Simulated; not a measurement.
# A convergence test on GaP (P6_3mc): wavefunction cutoff

Aim: see how gap, energy and time of GaP (P6_3mc) follow the wavefunction cutoff.

Program: an electronic-structure code. Level of theory: DFT, r2SCAN, plane waves, PAW; PAW set soft_1. Results are calculated unless marked as measured.

This is a report of a sequence of runs, with most program output left out.

**1. Starting point**

Symmetry: P6_3mc, No. 186, hexagonal system. Conventional cell: a = 3.842 Å, b = 3.842 Å, c = 6.333 Å, α = 90.00°, β = 90.00°, γ = 120.00°. Nearest to Ga lie 4 P at 2.36 to 2.37 Å. Nearest to P lie 4 Ga at 2.36 to 2.37 Å. Farther neighbours are not listed.

The cell and positions are those that the Materials Project relaxed with its own functionals (PBE, PBE+U or r2SCAN), kept fixed. This is not the form that GaP usually takes at ambient conditions.

**2. Wavefunction cutoff: 220 eV**

input.yaml

```yaml
crystal:
  lattice:
    - [3.8417188846, 0.0, 0.0]
    - [-1.9208594423, 3.3270261483, 0.0]
    - [0.0, 0.0, 6.33293273]
  atoms:
    - { symbol: Ga, position: [0.66666667, 0.33333333, 0.50005449] }
    - { symbol: Ga, position: [0.33333333, 0.66666667, 5.449e-05] }
    - { symbol: P, position: [0.66666667, 0.33333333, 0.87394551] }
    - { symbol: P, position: [0.33333333, 0.66666667, 0.37394551] }
kpoints:
  mp_grid: { grid: [12, 12, 4] }
  band_path:
    path:
      - [0.0, 0.0, 0.0]
      - [0.5, 0.0, 0.0]
      - [0.33333333, 0.33333333, 0.0]
      - [0.0, 0.0, 0.5]
      - [0.5, 0.0, 0.5]
      - [0.33333333, 0.33333333, 0.5]
    npoints: 1
hamiltonian:
  xc: r2scan
  pseudopotentials: { kind: paw, paw: { folder: soft_1 } }
scf:
  occupations: { method: fermi_dirac, width: 0.02 }
  n_extra_bands: 5
  max_iter: 80
output:
  eigenvalues: true
  write_density: true
  write_potential: true
  elf: true
  volumetric_format: npy
basis:
  ecutwfc: 220.0
```

Run with:

```sh
dft run input.yaml --threads 3 --pin off --max-ram 92160MiB --backend cuda --events-out ev --progress --plain --runs-dir out --devices 1 --max-vram 13GiB
```

Elapsed: 11 s, on 1 × NVIDIA H100 80GB HBM3 (shared by 6 runs) with 3 threads of AMD EPYC 7R13 (Zen 3), shared host; peak memory 0.94 GiB.

This step gave:

```yaml
gap: 1.818 eV
valence_top_at: Γ
conduction_bottom_at: M
least_direct_gap: 1.820 eV
```

The gap is indirect, with the least direct gap 0.002 eV higher.

**3. Wavefunction cutoff: 350 eV**

Changes to input.yaml since step 2:

```diff
@@ -25,3 +25,3 @@
 scf:
-  occupations: { method: fermi_dirac, width: 0.02 }
+  occupations: { method: fixed }
   n_extra_bands: 5
@@ -30,7 +30,3 @@
   eigenvalues: true
-  write_density: true
-  write_potential: true
-  elf: true
-  volumetric_format: npy
 basis:
-  ecutwfc: 220.0
+  ecutwfc: 350.0
```

The job ended after 7.8 s (1 × NVIDIA H100 80GB HBM3 (shared by 6 runs) with 3 threads; peak memory 0.91 GiB).

Numbers from this step:

```
gap                  : 1.738 eV
valence top at       : Γ
conduction bottom at : Γ
least direct gap     : 1.738 eV
```

The gap is 1.738 eV, −0.080 eV from the run before at this level.

**4. Wavefunction cutoff: 500 eV (the default)**

input.yaml, the sections that differ from step 3:

```yaml
kpoints:
  mp_grid: { grid: [12, 12, 4] }
  band_path:
    path:
      - [[0.0, 0.0, 0.0], [0.5, 0.0, 0.0], [0.33333333, 0.33333333, 0.0], [0.0, 0.0, 0.0], [0.0, 0.0, 0.5], [0.5, 0.0, 0.5], [0.33333333, 0.33333333, 0.5], [0.0, 0.0, 0.5]]
      - [[0.5, 0.0, 0.5], [0.5, 0.0, 0.0]]
      - [[0.33333333, 0.33333333, 0.5], [0.33333333, 0.33333333, 0.0]]
    npoints: 10
scf:
  occupations: { method: fermi_dirac, width: 0.02 }
  n_extra_bands: 5
output:
  eigenvalues: true
  write_density: true
  write_potential: true
  elf: true
  volumetric_format: npy
# crystal, hamiltonian: as in step 3
# basis: removed
```

Elapsed: 12 s, on 1 × NVIDIA H100 80GB HBM3 (shared by 6 runs) with 3 threads; peak memory 1 GiB; 12 s of CPU time.

Numbers from this step:

| Quantity | Value |
| --- | --- |
| gap | 1.739 eV |
| valence top at | Γ |
| conduction bottom at | Γ |
| least direct gap | 1.739 eV |

The gap is 1.739 eV, +0.001 eV from the run before at this level.

**5. Wavefunction cutoff: 750 eV**

input.yaml, the sections that differ from step 4:

```yaml
kpoints:
  mp_grid: { grid: [12, 12, 4] }
  band_path:
    path:
      - [0.0, 0.0, 0.0]
      - [0.5, 0.0, 0.0]
      - [0.33333333, 0.33333333, 0.0]
      - [0.0, 0.0, 0.5]
      - [0.5, 0.0, 0.5]
      - [0.33333333, 0.33333333, 0.5]
    npoints: 1
scf:
  occupations: { method: fixed }
  n_extra_bands: 5
  max_iter: 80
output:
  eigenvalues: true
basis:
  ecutwfc: 750.0
# crystal, hamiltonian: as in step 4
```

The job ended after 14 s (1 × NVIDIA H100 80GB HBM3 (shared by 6 runs) with 3 threads; peak memory 1.1 GiB; 11 s of CPU time).

Numbers from this step:

```
gap                  : 1.739 eV
valence top at       : Γ
conduction bottom at : Γ
least direct gap     : 1.739 eV
```

The gap is 1.739 eV, as in the run before at this level.

**6. The series**

Differences are against the last row; a negative gap means that bands overlap, and a run with a band path holds that path's time. Times are wall times on 1 × NVIDIA H100 80GB HBM3 (shared by 6 runs) with 3 threads of AMD EPYC 7R13 (Zen 3), shared host, good to a factor of about two.

```csv
wavefunction cutoff,gap (eV),direct gap (eV),gap error (eV),energy error (meV/atom),irreducible k,time
220 eV,1.818,1.820,+0.079,+1696.6,57,11 s
350 eV,1.738,1.738,−0.001,+6.1,57,7.8 s
500 eV,1.739,1.739,−0.0001,+0.9,57,12 s
750 eV,1.739,1.739,+0.000,+0.0,57,14 s
```

**7. Summary of results**

```json
{"220 eV": "1.818 eV", "350 eV": "1.738 eV", "500 eV": "1.739 eV", "750 eV": "1.739 eV"}
```

What this shows: The gap holds to 0.02 eV from 350 eV on. At 220 eV the gap is off by +0.079 eV and the energy by +1697 meV/atom.

[Paths, hosts, dates, memory and timing lines, banners, echoed tables and standing remarks are left out of the program output.]

[Logs are printed without paths, hosts, clocks, repeated set-up lines and the standing remarks that a program may print on its own settings, such as how far it seeks lower states.]

[Runs of the session that timed out or met a known fault of the program may be left out.]

[Cells called generated may have been cut or substituted from an entry of the Crystallography Open Database or the Materials Project.]

[Hosts, paths, dates, database ids (printed as entryN), source tags and the programs' standing remarks are cut or masked in the printed files.]
